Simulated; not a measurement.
# ZnS (F-43m): modes against uniaxial strain along [001], part 2 of 3

Wanted: the shifts of the zone-centre modes of ZnS (F-43m) with strain.

DFT LDA, scalar-relativistic, plane waves, PAW; PAW set soft_1.

So far. Step 3 (Tight relaxation): The forces vanish by symmetry and the pressure is -0.006 GPa, within the tolerances set. The cell now holds 18.58 Å³/atom.

The database entry behind the starting cell differs from later determinations by our own check (about 0.1 % short), so it need not match the best structure at ambient conditions.

**4. Zone-centre response at rest**

The modes at rest are the reference of the series, and the response to a field gives the dielectric tensor and the Born charges.

Input file input.yaml:

```yaml
crystal:
  lattice:
    - [0.0, 2.6483577737, 2.6483577737]
    - [2.6483577737, 0.0, 2.6483577737]
    - [2.6483577737, 2.6483577737, 0.0]
  atoms:
    - { symbol: S, position: [0.0, 0.0, 0.0] }
    - { symbol: Zn, position: [0.75, 0.75, 0.75] }
kpoints:
  mp_grid: { grid: [12, 12, 12] }
hamiltonian:
  xc: lda
  pseudopotentials: { kind: paw, paw: { folder: soft_1 }, xc_functional: pbe }
scf:
  occupations: { method: fixed }
output:
  eigenvalues: true
phonons:
  method: dfpt
  dielectric: true
  rigid_motions: translations
```

Started as:

```
$ dft run input.yaml --threads 4 --pin off --max-ram 10240MiB --backend cpu --events-out ev --progress --plain --runs-dir out
```

Numbers of over 12 decimals in the logs are rounded to 6 here.

The program printed:

```text
[...]
Crystal: 2 atoms, lattice volume = 37.150 Å³
Basis set: ecut = 420 eV, 725 PW (Γ), exchange–correlation on 54×54×54 points (8 copies of the dense FFT grid, shifted against one another)
Bands: 13, of which v1, the nominal top of the filled ones, is band 9 counted from 1 (8 counted from 0)
Symmetry: 24 space group operations
k-points: 280 of 1728 (irreducible under 4 space group operations, time reversal used)
[...]
SCF iter   1: F=—  HF=-4117.546344 eV  |F-HF|=—  |Δ(HF+E_count)|=         —  Δρ=3.82e-2  dr2=3.38e-1  ethr=3.10e-3  ⟨swp⟩=5.1  Hψ=21841  notcnv=0  defer=531
[...]
SCF iter   9: F=-4117.442650 eV  HF=-4117.442650 eV  |F-HF|=4.73e-11  |Δ(HF+E_count)|=  4.32e-10  Δρ=3.18e-7  dr2=1.74e-11  ethr=1.00e-12  ⟨swp⟩=8.1  Hψ=25295  notcnv=0
SCF 1 converged in 9 iterations: F = -4117.442650 eV  dr2 = 1.74e-11
[...]
NSCF: frozen V_eff on 1 k-points
DFPT response loops at Γ: preconditioner auto → none (the input reference at scf.mixing.eps_inf says where Resta's filter doesn't serve); β = 0.50; Broyden in place of MSR1
── the response to a field inside a basis, on 12×12×12 k-points: an SCF that follows is theirs, and a resumed run solves both again ──
Bands: 10, of which v1, the nominal top of the filled ones, is band 9 counted from 1 (8 counted from 0)
k-points: 182 of 1728 (irreducible under 6 space group operations, time reversal used)
[...]
Eigensolver: Dense (182 Hₖ)
SCF iter   1: F=—  HF=-4117.443009 eV  |F-HF|=—  |Δ(HF+E_count)|=         —  Δρ=2.48e-4  dr2=5.10e-6  ethr=1.00e-1
[...]
SCF iter   4: F=-4117.443008 eV  HF=-4117.443008 eV  |F-HF|=1.87e-9  |Δ(HF+E_count)|=   3.32e-6  Δρ=7.12e-6  dr2=7.32e-9  ethr=2.83e-8
SCF 1 converged in 4 iterations: F = -4117.443008 eV  dr2 = 7.32e-9
[...]
SCF converged after 9 iterations
Free energy (F): -4117.442650 eV
[...]
Internal energy: -4117.442650 eV  (E = F + TS)
E sigma→0 (E₀):  -4117.442650 eV
Fermi energy:    6.298099 eV
[...]
--- Band table (eV; the first three rows and the last of 280) ---
  k-point 0: bands = [... 5 lower, 0.1084, 6.2981, 6.2981, 6.2981, 8.4174, 12.4672, 12.4672, 12.4672]
  k-point 1: bands = [... 5 lower, 0.1072, 5.6610, 6.2198, 6.2198, 8.9054, 12.4036, 12.5995, 12.5995]
  k-point 2: bands = [... 5 lower, 0.1058, 4.4829, 6.0192, 6.0192, 9.5321, 12.5147, 12.9015, 12.9015]
  k-point 279: bands = [... 5 lower, 0.5833, 1.3201, 3.1883, 3.2863, 11.8024, 12.4468, 14.0808, 14.2587]
--- Phonons (Γ-DFPT): 2 representative perturbations + reference, on 280 of 1728 k-points (Σ response iterations 6) ---
  k mesh reduced under 4 symmetry operations, with k and −k counted as one. Each operation leaves every solved perturbation unchanged. A smaller set is not considered because the run solves the response to a homogeneous field
  ASR residual: 2.687e-4 → 0.000e0 eV/Å²; symmetrization residual: 3.566e-6 eV/Å²
  ASR residual per site (eV/Å²): 2.97e-5 2.69e-4
  Γ frequencies (cm⁻¹): 0.00 0.00 0.00 290.72 290.72 290.72
  ε∞ (high-frequency dielectric tensor):
        6.175087     0.000000     0.000000
        0.000000     6.175087     0.000000
        0.000000     0.000000     6.175087
  ε⁰ (static dielectric tensor: ions relaxed, cell fixed):
        8.799993     0.000000    -0.000000
        0.000000     8.799993     0.000000
       -0.000000     0.000000     8.799993
  ε⁰ − ε∞ (ionic part):
        2.624906     0.000000    -0.000000
        0.000000     2.624906     0.000000
       -0.000000     0.000000     2.624906
  softest optical mode at Γ: 290.72 cm⁻¹; the repairs (sum rule, projections) moved no ω² at Γ by more than (1.14 cm⁻¹)²
  Born effective charges Z* (e; rows j = field, columns β = displacement):
    site 0:
        -1.89819   -0.00000    0.00000
        -0.00000   -1.89819   -0.00000
         0.00000   -0.00000   -1.89819
    site 1:
         1.89819    0.00000   -0.00000
         0.00000    1.89819    0.00000
        -0.00000    0.00000    1.89819
  Z* charge neutrality: 1.576e-4 e pre-enforcement
  solved inside a basis spanned on kpoints, on 12×12×12 k-points, its susceptibility summed on 16×16×16: ε∞ is read to err by 1.6e-2, Z* by 1.3e-2 e (field_mesh: kpoints solves on kpoints); Z* is corrected for what the basis lacks
  optical modes at Γ without the LO–TO term, one row a degenerate level:
      ω (cm⁻¹)  modes    IR ((D/Å)²/amu)
        290.72      3            11.5928
  optical modes at Γ + LO–TO along q̂ = [1.0000, 0.0000, 0.0000]:
      ω (cm⁻¹)  modes    IR ((D/Å)²/amu)
        290.72      2             7.7286
        347.05      1             3.8643
  optical modes at Γ + LO–TO along q̂ = [0.0000, 1.0000, 0.0000]:
      ω (cm⁻¹)  modes    IR ((D/Å)²/amu)
        290.72      2             7.7286
        347.05      1             3.8643
  optical modes at Γ + LO–TO along q̂ = [0.0000, 0.0000, 1.0000]:
      ω (cm⁻¹)  modes    IR ((D/Å)²/amu)
        290.72      2             7.7286
        347.05      1             3.8643
```

Wall time 32 s (4 threads of Arm Neoverse V1, shared host); peak memory 0.76 GiB; 2 min of CPU time.

This step gave:

* sum-rule residual before enforcement: 2.69e-4 eV/Å²
* miss of the charge sum rule: 1.58e-4 e
* estimated error of the dielectric tensor: 0.01589
* estimated error of the Born charges: 0.01258 e
* point group: -43m
* highest optical mode at the zone centre (no LO-TO term): 290.7 cm⁻¹
* lowest optical zone-centre mode: 290.7 cm⁻¹
* mean high-frequency dielectric constant: 6.175
* largest Born charge (third of the trace): -1.898 e
* mean static dielectric constant: 8.8
* top of the zone-centre spectrum with the field: 347.1 cm⁻¹

Without the LO-TO term. Patterns of degenerate modes are one choice out of their space. The modes at Γ (shares of kinetic energy by element, %):

```csv
mode,frequency (cm⁻¹),symmetry,S %,Zn %
1,0.0,acoustic,33,67
2,0.0,acoustic,33,67
3,0.0,acoustic,33,67
4,290.7,T2,67,33
5,290.7,T2,67,33
6,290.7,T2,67,33
```

Displacements in mode 4 (290.7 cm⁻¹), the largest set to 1:
```
S1   0.00  1.00  0.00
Zn2  0.00 -0.49  0.00
```

Optical modes at the zone centre, without and with the macroscopic field of the longitudinal modes; each column is sorted by frequency, so a row need not hold one and the same mode. Modes with and without the field, by row:

```csv
rank among optical modes,no field (cm⁻¹),"q along (1, 0, 0) (cm⁻¹)"
1,290.7,290.7
2,290.7,290.7
3,290.7,347.1
```

Born charge (rows field, columns displacement) (e), principal values of the symmetric part by kind of site:

```csv
atom,atoms with these values,low,middle,high,mean
S1,1,-1.90,-1.90,-1.90,-1.90
Zn2,1,1.90,1.90,1.90,1.90
```

In full for S1:

```
-1.90  0.00  0.00
 0.00 -1.90  0.00
 0.00  0.00 -1.90
```

High-frequency dielectric tensor:

```
6.18 0.00 0.00
0.00 6.18 0.00
0.00 0.00 6.18
```

Static dielectric tensor (ions relaxed, fixed cell):

```
8.80 0.00 0.00
0.00 8.80 0.00
0.00 0.00 8.80
```

Transverse modes. Lines of the infrared spectrum (strongest = 100):

```csv
position (cm⁻¹),label,relative intensity
291,T2,100
```

Before it was imposed, the acoustic sum rule was missed by 2.7e-4 eV/Å² and the charge sum rule by 1.6e-4 e. Small misses are needed for a sound result but don't prove that mesh and cutoff are converged. The lowest optical mode is real, 291 cm⁻¹.

**5. A member of the series: uniaxial strain of +4 % along [001]**

The cell takes a uniaxial strain of +4 % along [001]. The strained length and the angles are held, while the rest of the cell and the atoms relax.

input.yaml, the sections that differ from step 4:

```yaml
crystal:
  lattice:
    - [0.0, 2.618904968, 2.7542920846]
    - [2.618904968, 0.0, 2.7542920846]
    - [2.618904968, 2.618904968, 0.0]
  atoms:
    - { symbol: S, position: [0.0, 0.0, 0.0] }
    - { symbol: Zn, position: [0.75, 0.75, 0.75] }
  conventional_axes: [[-1, 1, 1], [1, -1, 1], [1, 1, -1]]
output:
  forces: true
  stress: true
  eigenvalues: true
relax:
  adjacent_minimum: "off"
  f_tol: 0.001
  max_steps: 60
  cell: { stress_tol: 0.01, fix: [c, angles] }
# kpoints, hamiltonian, scf: as in step 4
# phonons: removed
```

The program printed:

```text
[...]
Crystal: 2 atoms, lattice volume = 37.782 Å³
Basis set: ecut = 420 eV, 741 PW (Γ)
Bands: 13, of which v1, the nominal top of the filled ones, is band 9 counted from 1 (8 counted from 0)
Symmetry: 8 space group operations
[...]
k-points: 163 of 1728 (time reversal used)
[...]
k-point 162: bands = [... 5 lower, 0.1823, 1.0766, 3.9357, 3.9357, 9.4533, 10.3898, 16.7837, 18.3104]
--- Relaxed structure (3 steps of the walk, 3 accepted, 1 SCFs on fresh bases) ---
[...]
cell:  # Å, volume = 37.5112 Å³
    - [0, 2.609518, 2.7542920846]
    - [2.609518, 0, 2.7542920846]
    - [2.609518, 2.609518, 0]
  atoms:
    - { symbol: S, position: [0, 0, 0] }
    - { symbol: Zn, position: [0.75, 0.75, 0.750000] }
[key lines of the parts left out:]
SCF converged after 7 iterations
Free energy (F): -4117.430601 eV
Fermi energy:    6.234395 eV
P = ⅓ Tr σ = -0.9046 GPa (-9.046 kbar)
```

Elapsed: 11 s, on 4 threads; peak memory 0.42 GiB; 41 s of CPU time.

Relaxation path:

```csv
step,energy less that of the first step (eV),largest force component (eV/Å),pressure (GPa),volume (Å³)
1,0.0000,0.0000,-1.48,37.78
2,-0.0005,0.0000,-1.14,37.62
3,-0.0006,0.0000,-0.90,37.51
4*,-0.0005,0.0000,-0.90,37.51
```

Relaxation steps marked * repeat the geometry before them on a plane-wave basis chosen anew for their cell, so energy and pressure can jump there.

The run keeps the 8 symmetry operations that it works with, so distortions that break them were not tested.

```csv
"conventional cell, symmetrised",before,after,change
a (Å),3.704,3.690,-0.4 %
b (Å),3.704,3.690,-0.4 %
c (Å),5.509,5.509,-0.0 %
volume (Å³/atom),18.89,18.76,-0.7 %
```

Final coordinates:

```xyz
2
Lattice="0.0000 2.6095 2.7543 2.6095 0.0000 2.7543 2.6095 2.6095 0.0000" Properties=species:S:1:pos:R:3 pbc="T T T"
S     0.0000    0.0000    0.0000
Zn    3.9143    3.9143    4.1314
```

This step gave:

```yaml
pressure: -0.9046 GPa
gap_on_the_k_mesh: 1.993 eV
volume_per_atom: 18.76 Å³
```

The forces vanish by symmetry.

The cell shrank by 0.7 % in volume.

**6. Zone-centre modes of the member: uniaxial strain of +4 % along [001]**

The zone-centre modes follow for uniaxial strain of +4 % along [001], with the response to a field.

input.yaml, the sections that differ from step 5:

```yaml
crystal:
  lattice:
    - [0.0, 2.6095180326, 2.7542920846]
    - [2.6095180326, 0.0, 2.7542920846]
    - [2.6095180326, 2.6095180326, 0.0]
  atoms:
    - { symbol: S, position: [0.0, 0.0, 0.0] }
    - { symbol: Zn, position: [0.75, 0.75, 0.75] }
output:
  eigenvalues: true
phonons:
  method: dfpt
  dielectric: true
  rigid_motions: translations
# kpoints, hamiltonian, scf: as in step 5
# relax: removed
```

The program printed:

```text
[...]
Crystal: 2 atoms, lattice volume = 37.511 Å³
Basis set: ecut = 420 eV, 741 PW (Γ), exchange–correlation on 54×54×54 points (8 copies of the dense FFT grid, shifted against one another)
Bands: 13, of which v1, the nominal top of the filled ones, is band 9 counted from 1 (8 counted from 0)
Symmetry: 8 space group operations
k-points: 868 of 1728 (irreducible under 1 space group operation, time reversal used)
[...]
SCF iter   1: F=—  HF=-4117.534043 eV  |F-HF|=—  |Δ(HF+E_count)|=         —  Δρ=3.82e-2  dr2=3.38e-1  ethr=3.10e-3  ⟨swp⟩=5.1  Hψ=67739  notcnv=0  defer=1719
[...]
SCF iter   9: F=-4117.430601 eV  HF=-4117.430601 eV  |F-HF|=4.09e-11  |Δ(HF+E_count)|=  3.26e-10  Δρ=2.82e-7  dr2=1.35e-11  ethr=1.00e-12  ⟨swp⟩=8.0  Hψ=78102  notcnv=0
SCF 1 converged in 9 iterations: F = -4117.430601 eV  dr2 = 1.35e-11
[...]
Bands: 10, of which v1, the nominal top of the filled ones, is band 9 counted from 1 (8 counted from 0)
k-points: 468 of 1728 (irreducible under 2 space group operations, time reversal used)
[...]
Eigensolver: Dense (468 Hₖ)
SCF iter   1: F=—  HF=-4117.431036 eV  |F-HF|=—  |Δ(HF+E_count)|=         —  Δρ=2.48e-4  dr2=5.33e-6  ethr=1.00e-1
[...]
SCF iter   4: F=-4117.431036 eV  HF=-4117.431036 eV  |F-HF|=1.82e-9  |Δ(HF+E_count)|=   4.16e-6  Δρ=7.38e-6  dr2=7.72e-9  ethr=2.96e-8
SCF 1 converged in 4 iterations: F = -4117.431036 eV  dr2 = 7.72e-9
[...]
SCF converged after 9 iterations
Free energy (F): -4117.430601 eV
[...]
Internal energy: -4117.430601 eV  (E = F + TS)
E sigma→0 (E₀):  -4117.430601 eV
Fermi energy:    6.234393 eV
[...]
--- Band table (eV; the first three rows and the last of 868) ---
  k-point 0: bands = [... 5 lower, 0.0177, 6.0094, 6.2344, 6.2344, 8.2273, 12.3558, 12.3674, 12.3674]
  k-point 1: bands = [... 5 lower, 0.0157, 5.5073, 6.0175, 6.1652, 8.7195, 12.2640, 12.5038, 12.5065]
  k-point 2: bands = [... 5 lower, 0.0116, 4.3537, 5.7905, 5.9876, 9.3525, 12.3064, 12.8099, 12.8325]
  k-point 867: bands = [... 5 lower, 0.2229, 0.4647, 5.0474, 5.3763, 9.2948, 12.7141, 13.1445, 14.9731]
[...]
k mesh reduced under 1 symmetry operation, with k and −k counted as one. Each operation leaves every solved perturbation unchanged. A smaller set is not considered because the run solves the response to a homogeneous field
  ASR residual: 2.393e-4 → 0.000e0 eV/Å²; symmetrization residual: 4.496e-6 eV/Å²
  ASR residual per site (eV/Å²): 2.83e-5 2.39e-4
  Γ frequencies (cm⁻¹): 0.00 0.00 0.00 282.13 282.13 289.87
  ε∞ (high-frequency dielectric tensor):
        6.126580    -0.000000    -0.000000
       -0.000000     6.126580     0.000000
       -0.000000     0.000000     6.359593
  ε⁰ (static dielectric tensor: ions relaxed, cell fixed):
        8.811586    -0.000000    -0.000000
       -0.000000     8.811586     0.000000
       -0.000000     0.000000     9.289905
  ε⁰ − ε∞ (ionic part):
        2.685005    -0.000000    -0.000000
       -0.000000     2.685005     0.000000
       -0.000000     0.000000     2.930312
[...]
Born effective charges Z* (e; rows j = field, columns β = displacement):
    site 0:
        -1.87211    0.00000    0.00000
         0.00000   -1.87211   -0.00000
        -0.00000   -0.00000   -2.00943
    site 1:
         1.87211    0.00000   -0.00000
         0.00000    1.87211    0.00000
         0.00000    0.00000    2.00943
  Z* charge neutrality: 7.758e-4 e pre-enforcement
[...]
optical modes at Γ without the LO–TO term, one row a degenerate level:
      ω (cm⁻¹)  modes    IR ((D/Å)²/amu)
        282.13      2             7.5176
        289.87      1             4.3305
  optical modes at Γ + LO–TO along q̂ = [1.0000, 0.0000, 0.0000]:
      ω (cm⁻¹)  modes    IR ((D/Å)²/amu)
        282.13      1             3.7588
        289.87      1             4.3305
        338.35      1             3.7588
  optical modes at Γ + LO–TO along q̂ = [0.0000, 1.0000, 0.0000]:
      ω (cm⁻¹)  modes    IR ((D/Å)²/amu)
        282.13      1             3.7588
        289.87      1             4.3305
        338.35      1             3.7588
  optical modes at Γ + LO–TO along q̂ = [0.0000, 0.0000, 1.0000]:
      ω (cm⁻¹)  modes    IR ((D/Å)²/amu)
        282.13      2             7.5176
        350.35      1             4.3305
```

The job ended after 1.9 min (4 threads; peak memory 1.8 GiB; 7.4 min of CPU time).

This step gave:

```
sum-rule residual before enforcement                    : 2.39e-4 eV/Å²
miss of the charge sum rule                             : 7.76e-4 e
estimated error of the dielectric tensor                : 0.01666
estimated error of the Born charges                     : 0.01338 e
point group                                             : -42m
highest optical mode at the zone centre (no LO-TO term) : 289.9 cm⁻¹
lowest optical zone-centre mode                         : 282.1 cm⁻¹
mean high-frequency dielectric constant                 : 6.204
largest Born charge (third of the trace)                : -1.918 e
mean static dielectric constant                         : 8.971
top of the zone-centre spectrum with the field          : 350.4 cm⁻¹
```

Without the LO-TO term. Patterns of degenerate modes are one choice out of their space. Modes at Γ, with each element's share of the kinetic energy:

```csv
mode,frequency (cm⁻¹),symmetry,S %,Zn %
1,0.0,acoustic,33,67
2,0.0,acoustic,33,67
3,0.0,acoustic,33,67
4,282.1,E,67,33
5,282.1,E,67,33
6,289.9,B2,67,33
```

Transverse modes. Lines of the infrared spectrum (strongest = 100):

```csv
position (cm⁻¹),label,relative intensity
282,E,100
290,B2,58
```

Without the LO-TO term the lowest optical mode is real, 282 cm⁻¹, and the highest lies at 289.9 cm⁻¹.

**7. A member of the series: uniaxial strain of -4 % along [001]**

The cell takes a uniaxial strain of -4 % along [001]. The strained length and the angles are held, while the rest of the cell and the atoms relax.

input.yaml, the sections that differ from step 6:

```yaml
crystal:
  lattice:
    - [0.0, 2.6791272696, 2.5424234629]
    - [2.6791272696, 0.0, 2.5424234629]
    - [2.6791272696, 2.6791272696, 0.0]
  atoms:
    - { symbol: S, position: [0.0, 0.0, 0.0] }
    - { symbol: Zn, position: [0.75, 0.75, 0.75] }
  conventional_axes: [[-1, 1, 1], [1, -1, 1], [1, 1, -1]]
output:
  forces: true
  stress: true
  eigenvalues: true
relax:
  adjacent_minimum: "off"
  f_tol: 0.001
  max_steps: 60
  cell: { stress_tol: 0.01, fix: [c, angles] }
# kpoints, hamiltonian, scf: as in step 6
# phonons: removed
```

The program printed:

```text
[...]
Crystal: 2 atoms, lattice volume = 36.498 Å³
Basis set: ecut = 420 eV, 717 PW (Γ)
Bands: 13, of which v1, the nominal top of the filled ones, is band 9 counted from 1 (8 counted from 0)
Symmetry: 8 space group operations
[...]
k-points: 163 of 1728 (time reversal used)
[...]
k-point 162: bands = [... 5 lower, 0.5311, 1.7233, 3.7151, 3.7151, 9.2674, 9.9134, 18.0599, 18.5588]
--- Relaxed structure (3 steps of the walk, 3 accepted, 1 SCFs on fresh bases) ---
[...]
cell:  # Å, volume = 36.7880 Å³
    - [0, 2.689765, 2.5424234629]
    - [2.689765, 0, 2.5424234629]
    - [2.689765, 2.689765, 0]
  atoms:
    - { symbol: S, position: [0, 0, 0] }
    - { symbol: Zn, position: [0.750000, 0.750000, 0.750000] }
[key lines of the parts left out:]
SCF converged after 7 iterations
Free energy (F): -4117.431572 eV
Fermi energy:    6.555564 eV
P = ⅓ Tr σ = 0.7599 GPa (7.599 kbar)
```

Wall time 11 s (4 threads); peak memory 0.41 GiB; 42 s of CPU time.

The steps of the relaxation:

```csv
step,energy less that of the first step (eV),largest force component (eV/Å),pressure (GPa),volume (Å³)
1,0.0000,0.0000,1.50,36.50
2,-0.0005,0.0000,1.09,36.66
3,-0.0006,0.0000,0.76,36.79
4*,-0.0007,0.0000,0.76,36.79
```

Relaxation steps marked * repeat the geometry before them on a plane-wave basis chosen anew for their cell, so energy and pressure can jump there.

Forces are held to the 8 operations that the run works with; a distortion that breaks them can't arise in this run.

```csv
"conventional cell, symmetrised",before,after,change
a (Å),3.789,3.804,+0.4 %
b (Å),3.789,3.804,+0.4 %
c (Å),5.085,5.085,+0.0 %
volume (Å³/atom),18.25,18.39,+0.8 %
```

Final coordinates:

```xyz
2
Lattice="0.0000 2.6898 2.5424 2.6898 0.0000 2.5424 2.6898 2.6898 0.0000" Properties=species:S:1:pos:R:3 pbc="T T T"
S     0.0000    0.0000    0.0000
Zn    4.0346    4.0346    3.8136
```

This step gave:

| Quantity | Value |
| --- | --- |
| pressure | 0.7599 GPa |
| gap on the k-mesh | 2.031 eV |
| volume per atom | 18.39 Å³ |

The forces vanish by symmetry.

(Continued in part 3 of 3.)

[Logs are printed without paths, hosts, clocks, repeated set-up lines and the standing remarks that a program may print on its own settings, such as how far it seeks lower states.]

[Hosts, paths, dates, database ids (printed as entryN), source tags and the programs' standing remarks are cut or masked in the printed files.]
